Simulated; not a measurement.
# Bilayer GaSe: surface electronic structure, part 3 of 4

Aim: the bands that angle-resolved photoemission would see on bilayer GaSe, and the vacuum level.

From the literature, measured:
- Band energy, valence band maximum against Fermi level, 3 tetralayers: -1.3 eV (ARPES, 60 eV photons; MBE grown on bilayer graphene; 300 K; relative to Fermi level, so depends on doping and band alignment with the graphene substrate). “Tunable Quasiparticle Band Gap in Few Layer GaSe/graphene Van der Waals Heterostructures”, 2017, arxiv:1707.01288.

DFT, PBEsol, plane-wave PAW, default files, scalar-relativistic.

So far, gap on the k-mesh (eV): step 2 (relaxation) 1.53; step 3 (layer-resolved bands, DOS and potential) 1.47.

## (4) Field of 0.05 V/Å

A field of 0.05 V/Å is put across the sheets, as a gate would, with the atoms held; the dipole correction keeps the images out.

input.yaml reads:

```yaml
crystal:
  lattice:
    - [3.742, 0.0, 0.0]
    - [-1.871, 3.240667061, 0.0]
    - [0.0, 0.0, 27.7352]
  atoms:
    - { symbol: Se, position: [0.3333333333, 0.6666666667, 0.7246854666] }
    - { symbol: Ga, position: [0.6666666667, 0.3333333333, 0.6827612039] }
    - { symbol: Ga, position: [0.6666666667, 0.3333333333, 0.5957925062] }
    - { symbol: Se, position: [0.3333333333, 0.6666666667, 0.5539719069] }
    - { symbol: Se, position: [0.6666666667, 0.3333333333, 0.4460280931] }
    - { symbol: Ga, position: [0.3333333333, 0.6666666667, 0.4042074938] }
    - { symbol: Ga, position: [0.3333333333, 0.6666666667, 0.3172387961] }
    - { symbol: Se, position: [0.6666666667, 0.3333333333, 0.2753145334] }
kpoints:
  mp_grid: { grid: [12, 12, 1] }
  band_path:
    path:
      - [0.3333333333333, 0.3333333333333, 0.0]
      - [0.0, 0.0, 0.0]
      - [0.5, 0.0, 0.0]
      - [0.3333333333333, 0.3333333333333, 0.0]
    npoints: 16
scf:
  occupations: { method: fermi_dirac, width: 0.02 }
  n_extra_bands: 11
hamiltonian:
  xc: pbesol
  pseudopotentials: { kind: paw }
output:
  forces: true
  write_potential: true
  volumetric_format: []
  fatbands: true
efield:
  axis: 3
  dipole_correction: true
  amplitude: 0.05
```

On the command line:

```
$ dft run input.yaml --threads 4 --pin off --max-ram 11264MiB --backend cpu --events-out ev --progress --plain --runs-dir out
```

Numbers of over 12 decimals in the logs are rounded to 6 here.

The log of the run:

```text
[...]
Crystal: 8 atoms, lattice volume = 336.333 Å³
Basis set: ecut = 420 eV, 6597 PW (Γ), exchange–correlation on 54×54×384 points (8 copies of the dense FFT grid, shifted against one another)
Bands: 69, of which v1, the nominal top of the filled ones, is band 58 counted from 1 (57 counted from 0)
Symmetry: 6 space group operations
k-points: 19 of 144 (time reversal used)
[...]
SCF iter   1: F=—  HF=-36674.584426 eV  |F-HF|=—  |Δ(HF+E_count)|=         —  Δρ=2.46e-2  dr2=2.04e0  ethr=1.76e-3  p=0.049 e·Å  D=2.66e-2 V/Å  ΔV_dip=-0.74 eV  dr2_dipole=3.13e-4  V_vac-E_F(+/−)=5.75/5.27 eV  ⟨swp⟩=1.2  Hψ=6946  notcnv=0
efield: sawtooth ramp at fractional position 0.9500 (placed from the atoms, in the widest stretch of the axis that holds none; the zero of the levels goes with the place), width 0.1000; the density the first Hamiltonian is built on has a dipole p = 0.049 e·Å; the dipole correction subtracts the counter field D = 2.66e-2 V/Å, which shifts the + side's vacuum level by -0.74 eV against the − side's; the planar-averaged density in the ramp window peaks in size at 2.4e-5 e/Å³
[...]
SCF iter   2: F=—  HF=-36674.125355 eV  |F-HF|=—  |Δ(HF+E_count)|=   4.59e-1  Δρ=1.32e-2  dr2=4.68e-1  ethr=1.76e-3  p=0.042 e·Å  D=2.27e-2 V/Å  ΔV_dip=-0.63 eV  dr2_dipole=2.25e-4  V_vac-E_F(+/−)=5.41/4.83 eV  ⟨swp⟩=3.3  Hψ=2225  notcnv=0
[...]
SCF iter  10: F=-36674.035158 eV  HF=-36674.035158 eV  |F-HF|=2.43e-8  |Δ(HF+E_count)|=   6.33e-8  Δρ=4.69e-6  dr2=7.60e-8  ethr=8.62e-11  p=0.045 e·Å  D=2.42e-2 V/Å  ΔV_dip=-0.67 eV  dr2_dipole=1.32e-9  V_vac-E_F(+/−)=4.88/4.34 eV  ⟨swp⟩=15.1  Hψ=11217  notcnv=0
SCF 1 converged in 10 iterations: F = -36674.035158 eV  dr2 = 7.60e-8
[...]
efield: sawtooth ramp at fractional position 0.9500 (kept from the solve that this one continues, or follows in the run), width 0.1000; the density the first Hamiltonian is built on has a dipole p = 0.045 e·Å; the dipole correction subtracts the counter field D = 2.42e-2 V/Å, which shifts the + side's vacuum level by -0.67 eV against the − side's; the planar-averaged density in the ramp window peaks in size at 2.4e-5 e/Å³
[...]
SCF converged after 10 iterations
Free energy (F): -36674.035158 eV
[...]
Internal energy: -36674.035158 eV  (E = F + TS)
E sigma→0 (E₀):  -36674.035158 eV
Fermi energy:    2.528978 eV
Dipole field:    D = 0.024243 V/Å  (p = 0.045060 e·Å, saw-weighted, corrected)
Work function:   not extracted (applied field tilts the vacuum); planar V_es + V_field profile in the machine report
Levels:          The Fermi level and band energies are counted from a zero that moves with the ramp; work functions are not
[...]
--- Forces (eV/Å), atoms counted from 1 ---
  atom   1  Se     0.00000000    -0.00000000     0.08293887
  atom   2  Ga     0.00000000     0.00000000     0.06454421
  atom   3  Ga     0.00000000     0.00000000     0.02045553
  atom   4  Se     0.00000000    -0.00000000    -0.02682649
  atom   5  Se     0.00000000     0.00000000     0.01364548
  atom   6  Ga     0.00000000    -0.00000000    -0.00699200
  atom   7  Ga     0.00000000    -0.00000000    -0.05026831
  atom   8  Se     0.00000000     0.00000000    -0.09751210
  max |Σ_I F_I| component: 1.48e-5 eV/Å
--- Band table (eV; the first three rows and the last of 19) ---
  k-point 0: bands = [... 54 lower, 0.8451, 0.9229, 0.9229, 1.7164, 3.2428, 3.8572, 4.2345, 4.3568, ... 7 higher]
  k-point 1: bands = [... 54 lower, 0.7314, 0.8181, 1.0580, 1.7781, 3.7878, 4.2287, 4.6781, 4.8065, ... 7 higher]
  k-point 2: bands = [... 54 lower, 0.4494, 0.5539, 1.1279, 1.6731, 4.4423, 4.5290, 4.5970, 4.8229, ... 7 higher]
  k-point 18: bands = [... 54 lower, -0.4065, -0.3953, 0.0303, 0.0378, 3.5700, 3.9852, 4.7762, 4.8230, ... 7 higher]
```

The job ended after 70 s (4 threads of Intel Xeon at 2.50GHz (Skylake/Cascade Lake), shared host; peak memory 1.3 GiB; 4.4 min of CPU time).

This step gave:

| Item | Value |
| --- | --- |
| free energy | -36674.0352 eV |
| symmetry operations | 6 |
| gap on the k-mesh | 1.465 eV |
| gap on the path | 1.465 eV |
| least direct gap on the path | 1.526 eV |
| valence top on path | -2.00e-4 eV |
| dipole of the cell along the normal | 0.045 e*A |

Electronic bands along the path, in eV, zero at the valence-band maximum; v1 is the highest filled band, c1 the lowest empty one:

```
  point     v4     v3     v2     v1    c1    c2    c3    c4
      K  -2.19  -2.17  -1.75  -1.74  1.79  2.21  3.00  3.04
halfway  -2.18  -2.08  -0.71  -0.63  2.87  3.07  3.16  3.34
      Γ  -0.93  -0.85  -0.85  -0.06  1.47  2.08  2.46  2.58
halfway  -1.66  -1.54  -0.71  -0.47  2.13  2.43  2.65  2.74
      M  -2.15  -2.08  -1.94  -1.64  1.55  1.64  2.00  2.08
halfway  -2.17  -2.15  -1.76  -1.64  2.28  2.35  2.44  2.89
      K  -2.19  -2.17  -1.75  -1.74  1.79  2.21  3.00  3.04
```

Side by side:

| quantity | this run | base run | difference |
| --- | --- | --- | --- |
| gap on the k-mesh (eV) | 1.4646 | 1.4664 | -0.00176 |

On this path the gap is indirect, 1.47 eV, with the valence top between Γ and M and the conduction bottom at Γ. The least direct gap is 1.53 eV.

## (5) Field of 0.1 V/Å

A field of 0.1 V/Å is put across the sheets, as a gate would, with the atoms held; the dipole correction keeps the images out.

Changes to input.yaml since step 4:

```diff
@@ -37,2 +37,2 @@
   dipole_correction: true
-  amplitude: 0.05
+  amplitude: 0.1
```

The log of the run:

```text
[...]
Crystal: 8 atoms, lattice volume = 336.333 Å³
Basis set: ecut = 420 eV, 6597 PW (Γ), exchange–correlation on 54×54×384 points (8 copies of the dense FFT grid, shifted against one another)
Bands: 69, of which v1, the nominal top of the filled ones, is band 58 counted from 1 (57 counted from 0)
Symmetry: 6 space group operations
k-points: 19 of 144 (time reversal used)
[...]
SCF iter  11: F=-36674.038533 eV  HF=-36674.038533 eV  |F-HF|=2.69e-10  |Δ(HF+E_count)|=   3.00e-8  Δρ=1.39e-6  dr2=7.17e-9  ethr=8.62e-11  p=0.090 e·Å  D=4.84e-2 V/Å  ΔV_dip=-1.34 eV  dr2_dipole=2.09e-10  V_vac-E_F(+/−)=5.14/4.05 eV  ⟨swp⟩=16.3  Hψ=10567  notcnv=0
SCF 1 converged in 11 iterations: F = -36674.038533 eV  dr2 = 7.17e-9
[...]
SCF converged after 11 iterations
Free energy (F): -36674.038533 eV
[...]
Internal energy: -36674.038533 eV  (E = F + TS)
E sigma→0 (E₀):  -36674.038533 eV
Fermi energy:    2.528491 eV
Dipole field:    D = 0.048433 V/Å  (p = 0.090022 e·Å, saw-weighted, corrected)
Work function:   not extracted (applied field tilts the vacuum); planar V_es + V_field profile in the machine report
[...]
--- Forces (eV/Å), atoms counted from 1 ---
  atom   1  Se     0.00000000    -0.00000000     0.07591421
  atom   2  Ga     0.00000000     0.00000000     0.07174384
  atom   3  Ga     0.00000000     0.00000000     0.02708861
  atom   4  Se     0.00000000    -0.00000000    -0.03357675
  atom   5  Se     0.00000000     0.00000000     0.00726272
  atom   6  Ga     0.00000000    -0.00000000    -0.00019741
  atom   7  Ga     0.00000000    -0.00000000    -0.04321824
  atom   8  Se     0.00000000     0.00000000    -0.10502345
  max |Σ_I F_I| component: 6.48e-6 eV/Å
--- Band table (eV; the first three rows and the last of 19) ---
  k-point 0: bands = [... 54 lower, 0.8446, 0.9424, 0.9424, 1.7179, 3.2396, 3.8591, 4.2220, 4.3701, ... 7 higher]
  k-point 1: bands = [... 54 lower, 0.7308, 0.8358, 1.0560, 1.7802, 3.7828, 4.2325, 4.6649, 4.8200, ... 7 higher]
  k-point 2: bands = [... 54 lower, 0.4478, 0.5689, 1.1246, 1.6763, 4.4306, 4.5160, 4.6143, 4.8291, ... 7 higher]
  k-point 18: bands = [... 54 lower, -0.4152, -0.3926, 0.0307, 0.0458, 3.5651, 3.9895, 4.7522, 4.8457, ... 7 higher]
```

Run time: 65 s. Hardware: 4 threads; peak memory 1.3 GiB.

Numbers from this step:

| Item | Value |
| --- | --- |
| free energy | -36674.0385 eV |
| Fermi energy | 2.528 eV |
| gap on the k-mesh | 1.459 eV |
| gap on the path | 1.460 eV |
| least direct gap on the path | 1.522 eV |
| valence top on path | -1.00e-4 eV |
| dipole of the cell along the normal | 0.09 e*A |

The electronic bands at the labelled points (eV, zero at the valence-band maximum; v1 is the highest filled band, c1 the lowest empty one):

| point | v4 | v3 | v2 | v1 | c1 | c2 | c3 | c4 |
| --- | --- | --- | --- | --- | --- | --- | --- | --- |
| K | -2.19 | -2.17 | -1.75 | -1.73 | 1.78 | 2.21 | 2.97 | 3.07 |
| halfway | -2.17 | -2.08 | -0.73 | -0.61 | 2.86 | 3.06 | 3.16 | 3.35 |
| Γ | -0.94 | -0.84 | -0.84 | -0.06 | 1.46 | 2.08 | 2.44 | 2.59 |
| halfway | -1.67 | -1.53 | -0.72 | -0.47 | 2.12 | 2.43 | 2.64 | 2.75 |
| M | -2.15 | -2.07 | -1.94 | -1.64 | 1.54 | 1.64 | 2.00 | 2.09 |
| halfway | -2.18 | -2.15 | -1.76 | -1.64 | 2.26 | 2.36 | 2.44 | 2.90 |
| K | -2.19 | -2.17 | -1.75 | -1.73 | 1.78 | 2.21 | 2.97 | 3.07 |

Side by side:

```csv
quantity,this run,base run,difference
gap on the k-mesh (eV),1.4594,1.4664,-0.00697
```

The value for the gap on the k-mesh stays at 1.46 eV, as in step 4 (changed since: field along the normal (V/Å) 0.1).

## (6) Field of 0.2 V/Å

A field of 0.2 V/Å is put across the sheets, as a gate would, with the atoms held; the dipole correction keeps the images out.

Changes to input.yaml since step 5:

```diff
@@ -37,2 +37,2 @@
   dipole_correction: true
-  amplitude: 0.1
+  amplitude: 0.2
```

The log of the run:

```text
[...]
Crystal: 8 atoms, lattice volume = 336.333 Å³
Basis set: ecut = 420 eV, 6597 PW (Γ), exchange–correlation on 54×54×384 points (8 copies of the dense FFT grid, shifted against one another)
Bands: 69, of which v1, the nominal top of the filled ones, is band 58 counted from 1 (57 counted from 0)
Symmetry: 6 space group operations
k-points: 19 of 144 (time reversal used)
[...]
SCF iter  10: F=-36674.052034 eV  HF=-36674.052034 eV  |F-HF|=2.02e-9  |Δ(HF+E_count)|=   6.65e-7  Δρ=4.54e-6  dr2=7.66e-8  ethr=8.62e-11  p=0.180 e·Å  D=9.69e-2 V/Å  ΔV_dip=-2.69 eV  dr2_dipole=9.31e-10  V_vac-E_F(+/−)=5.66/3.48 eV  ⟨swp⟩=15.6  Hψ=11226  notcnv=0
SCF 1 converged in 10 iterations: F = -36674.052034 eV  dr2 = 7.66e-8
[...]
SCF converged after 10 iterations
Free energy (F): -36674.052034 eV
[...]
Internal energy: -36674.052034 eV  (E = F + TS)
E sigma→0 (E₀):  -36674.052034 eV
Fermi energy:    2.526307 eV
Dipole field:    D = 0.096885 V/Å  (p = 0.180080 e·Å, saw-weighted, corrected)
Work function:   not extracted (applied field tilts the vacuum); planar V_es + V_field profile in the machine report
[...]
--- Forces (eV/Å), atoms counted from 1 ---
  atom   1  Se     0.00000000    -0.00000000     0.06222762
  atom   2  Ga     0.00000000     0.00000000     0.08635634
  atom   3  Ga     0.00000000     0.00000000     0.04032611
  atom   4  Se     0.00000000    -0.00000000    -0.04754511
  atom   5  Se     0.00000000     0.00000000    -0.00505437
  atom   6  Ga     0.00000000    -0.00000000     0.01343245
  atom   7  Ga     0.00000000    -0.00000000    -0.02934377
  atom   8  Se     0.00000000     0.00000000    -0.12043827
  max |Σ_I F_I| component: 3.90e-5 eV/Å
--- Band table (eV; the first three rows and the last of 19) ---
  k-point 0: bands = [... 54 lower, 0.8569, 0.9950, 0.9950, 1.7234, 3.2271, 3.8658, 4.1861, 4.4085, ... 7 higher]
  k-point 1: bands = [... 54 lower, 0.7416, 0.8856, 1.0480, 1.7882, 3.7633, 4.2466, 4.6262, 4.8592, ... 7 higher]
  k-point 2: bands = [... 54 lower, 0.4540, 0.6140, 1.1118, 1.6882, 4.3898, 4.4853, 4.6564, 4.8517, ... 7 higher]
  k-point 18: bands = [... 54 lower, -0.4388, -0.3920, 0.0390, 0.0692, 3.5461, 4.0054, 4.7029, 4.8893, ... 7 higher]
```

Run time: 68 s. Hardware: 4 threads; peak memory 1.3 GiB.

Numbers from this step:

* free energy: -36674.0520 eV
* Fermi energy: 2.526 eV
* gap on the k-mesh: 1.439 eV
* gap on the path: 1.439 eV
* least direct gap on the path: 1.504 eV
* valence top on path: 3.00e-4 eV
* dipole of the cell along the normal: 0.18 e*A

Electronic bands along the path, in eV, zero at the valence-band maximum; v1 is the highest filled band, c1 the lowest empty one:

| point | v4 | v3 | v2 | v1 | c1 | c2 | c3 | c4 |
| --- | --- | --- | --- | --- | --- | --- | --- | --- |
| K | -2.23 | -2.18 | -1.75 | -1.72 | 1.76 | 2.22 | 2.92 | 3.10 |
| halfway | -2.14 | -2.08 | -0.79 | -0.58 | 2.82 | 3.05 | 3.15 | 3.37 |
| Γ | -0.93 | -0.79 | -0.79 | -0.07 | 1.44 | 2.08 | 2.40 | 2.62 |
| halfway | -1.68 | -1.50 | -0.75 | -0.45 | 2.09 | 2.42 | 2.61 | 2.79 |
| M | -2.16 | -2.04 | -1.95 | -1.63 | 1.52 | 1.60 | 1.99 | 2.11 |
| halfway | -2.20 | -2.17 | -1.77 | -1.62 | 2.21 | 2.37 | 2.45 | 2.90 |
| K | -2.23 | -2.18 | -1.75 | -1.72 | 1.76 | 2.22 | 2.92 | 3.10 |

Side by side:

| quantity | this run | base run | difference |
| --- | --- | --- | --- |
| gap on the k-mesh (eV) | 1.4390 | 1.4664 | -0.0274 |

Between step 4 and this run (field along the normal (V/Å) 0.2) the value for the gap on the k-mesh moves from 1.46 eV to 1.44 eV.

## (7) Field of 0.3 V/Å

A field of 0.3 V/Å is put across the sheets, as a gate would, with the atoms held; the dipole correction keeps the images out.

Changes to input.yaml since step 6:

```diff
@@ -37,2 +37,2 @@
   dipole_correction: true
-  amplitude: 0.2
+  amplitude: 0.3
```

The log of the run:

```text
[...]
Crystal: 8 atoms, lattice volume = 336.333 Å³
Basis set: ecut = 420 eV, 6597 PW (Γ), exchange–correlation on 54×54×384 points (8 copies of the dense FFT grid, shifted against one another)
Bands: 69, of which v1, the nominal top of the filled ones, is band 58 counted from 1 (57 counted from 0)
Symmetry: 6 space group operations
k-points: 19 of 144 (time reversal used)
[...]
SCF iter  10: F=-36674.074541 eV  HF=-36674.074541 eV  |F-HF|=7.30e-8  |Δ(HF+E_count)|=   1.40e-7  Δρ=4.61e-6  dr2=7.55e-8  ethr=8.62e-11  p=0.270 e·Å  D=1.45e-1 V/Å  ΔV_dip=-4.03 eV  dr2_dipole=3.71e-10  V_vac-E_F(+/−)=6.17/2.91 eV  ⟨swp⟩=15.7  Hψ=11785  notcnv=0
SCF 1 converged in 10 iterations: F = -36674.074541 eV  dr2 = 7.55e-8
[...]
SCF converged after 10 iterations
Free energy (F): -36674.074541 eV
[...]
Internal energy: -36674.074541 eV  (E = F + TS)
E sigma→0 (E₀):  -36674.074541 eV
Fermi energy:    2.522941 eV
Dipole field:    D = 0.145348 V/Å  (p = 0.270158 e·Å, saw-weighted, corrected)
Work function:   not extracted (applied field tilts the vacuum); planar V_es + V_field profile in the machine report
[...]
--- Forces (eV/Å), atoms counted from 1 ---
  atom   1  Se     0.00000000    -0.00000000     0.04918645
  atom   2  Ga     0.00000000     0.00000000     0.10114794
  atom   3  Ga     0.00000000     0.00000000     0.05332851
  atom   4  Se     0.00000000    -0.00000000    -0.06195143
  atom   5  Se     0.00000000     0.00000000    -0.01681905
  atom   6  Ga     0.00000000    -0.00000000     0.02719403
  atom   7  Ga     0.00000000    -0.00000000    -0.01573372
  atom   8  Se    -0.00000000     0.00000000    -0.13640084
  max |Σ_I F_I| component: 4.81e-5 eV/Å
--- Band table (eV; the first three rows and the last of 19) ---
  k-point 0: bands = [... 54 lower, 0.8801, 1.0537, 1.0537, 1.7324, 3.2073, 3.8754, 4.1467, 4.4531, ... 7 higher]
  k-point 1: bands = [... 54 lower, 0.7637, 0.9426, 1.0355, 1.8010, 3.7333, 4.2673, 4.5823, 4.9046, ... 7 higher]
  k-point 2: bands = [... 54 lower, 0.4730, 0.6677, 1.0917, 1.7068, 4.3363, 4.4513, 4.7000, 4.8849, ... 7 higher]
  k-point 18: bands = [... 54 lower, -0.4693, -0.3952, 0.0559, 0.1010, 3.5173, 4.0292, 4.6523, 4.9304, ... 7 higher]
```

It took 68 s on 4 threads; peak memory 1.3 GiB; 4.4 min of CPU time.

This step gave:

```yaml
free_energy: -36674.0745 eV
fermi_energy: 2.523 eV
gap_on_the_k_mesh: 1.406 eV
gap_on_the_path: 1.405 eV
least_direct_gap_on_the_path: 1.475 eV
valence_top_on_path: 9.00e-4 eV
dipole_of_the_cell_along_the_normal: 0.27 e*A
```

The electronic bands at the labelled points (eV, zero at the valence-band maximum; v1 is the highest filled band, c1 the lowest empty one):

| point | v4 | v3 | v2 | v1 | c1 | c2 | c3 | c4 |
| --- | --- | --- | --- | --- | --- | --- | --- | --- |
| K | -2.27 | -2.20 | -1.75 | -1.70 | 1.72 | 2.23 | 2.85 | 3.13 |
| halfway | -2.11 | -2.08 | -0.85 | -0.54 | 2.77 | 3.00 | 3.17 | 3.39 |
| Γ | -0.92 | -0.75 | -0.75 | -0.07 | 1.41 | 2.07 | 2.35 | 2.65 |
| halfway | -1.67 | -1.46 | -0.80 | -0.43 | 2.04 | 2.40 | 2.59 | 2.82 |
| M | -2.19 | -2.00 | -1.96 | -1.61 | 1.49 | 1.56 | 1.99 | 2.13 |
| halfway | -2.24 | -2.20 | -1.77 | -1.60 | 2.14 | 2.34 | 2.47 | 2.91 |
| K | -2.27 | -2.20 | -1.75 | -1.70 | 1.72 | 2.23 | 2.85 | 3.13 |

Side by side:

```csv
quantity,this run,base run,difference
gap on the k-mesh (eV),1.4063,1.4664,-0.0601
```

The two runs differ clearly in the gap on the k-mesh: 1.41 eV against 1.47 eV.

(Continued in part 4 of 4.)

[Logs are printed without paths, hosts, clocks, repeated set-up lines and the standing remarks that a program may print on its own settings, such as how far it seeks lower states.]

[Hosts, paths, dates, database ids (printed as entryN), source tags and the programs' standing remarks are cut or masked in the printed files.]

[Maps of the electrostatic potential energy from the program leave out the sawtooth potential of an applied field or a dipole correction, so their vacuum need not be flat; work functions include it.]
